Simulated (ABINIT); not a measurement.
# GaP (P6_3mc): changed settings of a GW run in ABINIT

A base run on GaP (P6_3mc), then changed inputs.

Method: LDA and many-body steps on it, plane waves, in ABINIT 10.8.3.

Report form: the programs' logs are mostly left out.

**1. The structure**

It takes space group P6_3mc (No. 186, hexagonal). Conventional cell: a = 3.842 Å, b = 3.842 Å, c = 6.333 Å, α = 90.00°, β = 90.00°, γ = 120.00°. Nearest to Ga lie 4 P at 2.36 to 2.37 Å. Nearest to P lie 4 Ga at 2.36 to 2.37 Å. Farther neighbours are not listed.

The cell and positions are those that the Materials Project relaxed with its own functionals (PBE, PBE+U or r2SCAN), kept fixed. This is not the form that GaP usually takes at ambient conditions.

**2. Screening, 3×3×2 mesh, 138 bands, screening to 152.4 eV**

This step: ABINIT 10.8.3; RPA screening on LDA, plane waves, norm-conserving pseudopotentials.

The RPA dielectric matrix is built and inverted for each q.

File run.abi:

```
acell 3*1.0 Angstrom
rprim 
  3.841718884622 -0.000000000005 0.000000000000
  -1.920859442307 3.327026148284 0.000000000000
  0.000000000000 0.000000000000 6.332932730000
ntypat 2
znucl 31 15
natom 4
typat 1 1 2 2
xred 
  0.666666666667 0.333333333333 0.500054490000
  0.333333333333 0.666666666667 0.000054490000
  0.666666666667 0.333333333333 0.873945510000
  0.333333333333 0.666666666667 0.373945510000
pp_dirpath "pseudos"
pseudos "Ga.upf, P.upf"
ecut 45
ngkpt 3 3 2
nshiftk 1
shiftk 0 0 0
kptopt 1
chksymbreak 0
istwfk *1
occopt 1
irdwfk 1
optdriver 3
nband 138
ecuteps 5.6
inclvkb 2
awtr 1
symchi 1
indata_prefix "in"
outdata_prefix "out"
tmpdata_prefix "tmp"
```

Started as:

```bash
$ OMP_NUM_THREADS=1 mpirun -n 4 abinit run.abi > log
```

The job ended after 77 s (4 MPI ranks of Intel Xeon Platinum 8488C (Sapphire Rapids), shared host; peak memory 1.2 GiB; 5.1 min of CPU time).

This step gave:

* ε∞ with local fields, on this mesh, along the program's q direction: 21.63
* the same without local fields: 23.62
* plasma frequency: 29.76 eV
* plane waves in the screening matrix: 337

Local fields lower ε∞ by 8 %. On a Γ-centred mesh this coarse the value itself is usually too large, while a short band sum pulls it down.

**3. Base**

The self-energy is evaluated for the states that the input lists, and the levels follow from it, in one-shot runs by the linearised quasiparticle equation.

This step: G0W0 on LDA, plane waves, norm-conserving pseudopotentials.

run.abi: that of step 2 with these lines changed.

```diff
@@ -25,8 +25,15 @@
 irdwfk 1
-optdriver 3
+optdriver 4
 nband 138
+gwcalctyp 0
+ecutsigx 45
+symsigma 1
+nkptgw 1
+kptgw 
+  0.0000000000 0.0000000000 0.0000000000
+bdgw 
+  25 28
 ecuteps 5.6
-inclvkb 2
-awtr 1
-symchi 1
+irdscr 1
+ppmodel 1
 indata_prefix "in"
```

It took 16 s on 4 MPI ranks; peak memory 1.1 GiB; 63 s of CPU time.

Numbers from this step:

| Property | Result |
| --- | --- |
| G0W0 gap on the points computed | 2.198 eV |
| starting gap on the mesh | 1.189 eV |
| k of the valence top | 0, 0, 0 |
| k of the conduction bottom | 0, 0, 0 |
| Z at the valence top | 0.782 |
| Z at the conduction bottom | 0.797 |
| least direct G0W0 gap on the computed points | 2.198 eV |

The gap on the mesh goes from 1.19 eV to 2.20 eV, a correction of +1.01 eV.

**4. Coulomb singularity**

run.abi: that of step 3 with these lines changed.

```diff
@@ -38,2 +38,3 @@
 ppmodel 1
+gw_icutcoul 3
 indata_prefix "in"
```

Run time: 16 s. Hardware: 4 MPI ranks; peak memory 1.1 GiB; 61 s of CPU time.

This step gave:

```yaml
g0w0_gap_on_the_points_computed: 2.197 eV
starting_gap_on_the_mesh: 1.189 eV
k_of_the_valence_top: 0, 0, 0
k_of_the_conduction_bottom: 0, 0, 0
z_at_the_valence_top: 0.785
z_at_the_conduction_bottom: 0.801
least_direct_g0w0_gap_on_the_computed_points: 2.197 eV
```

Against G0W0 in ABINIT (3×3×2 mesh, 138 bands, screening to 152.4 eV, Godby-Needs plasmon pole), the gap moves by −0.001 eV.

**5. The runs together**

Times are wall times on 4 MPI ranks of Intel Xeon Platinum 8488C (Sapphire Rapids), shared host, good to a factor of about two. A run's time includes the screening step that it read.

```tsv
run	mesh	bands	screening cutoff (eV)	DFT gap (eV)	gap on the mesh (eV)	direct (eV)	ε∞ used	time
base	3×3×2	138	152.4	1.189	2.198	2.198	21.63	93 s
Coulomb singularity	3×3×2	138	152.4	1.189	2.197	2.197	21.63	93 s
```

**6. Outcome**

| Property | Result |
| --- | --- |
| base | 2.198 eV |
| Coulomb singularity | 2.197 eV |
| known limits | not at the basis limit; no spin-orbit coupling; coarse k mesh |

In words: Coulomb singularity: −0.001 eV against base (keys changed: gw_icutcoul). Bands and cutoff are finite, so the gap is not at the basis limit. The miss can reach some tenths of an eV and take either sign; the mesh is an error of its own. In the G0W0 runs levels were corrected at 1 k point alone, so a gap called «on the mesh» is the least over those, and an edge elsewhere would be missed. The 3×3×2 mesh is coarse for this cell, which bears on the long-range parts of exchange and screening. The many-body steps are scalar-relativistic: spin-orbit coupling is not in them.

[Paths, hosts, dates, memory and timing lines, banners, echoed tables and standing remarks are left out of the program output.]

[Logs are printed without paths, hosts, clocks, repeated set-up lines and the standing remarks that a program may print on its own settings, such as how far it seeks lower states.]

[Runs of the session that timed out or met a known fault of the program may be left out.]

[Hosts, paths, dates, database ids (printed as entryN), source tags and the programs' standing remarks are cut or masked in the printed files.]

[G0W0 gaps are taken among the corrected bands and points alone; a level outside them can change the order at an edge.]

[Where the unnamed code stands beside ABINIT at settings called matched, ABINIT's density can come from a denser mesh and the files from another edition; pairs whose starting gaps differed by over 0.03 eV were left out, so agreement reads better than it is.]
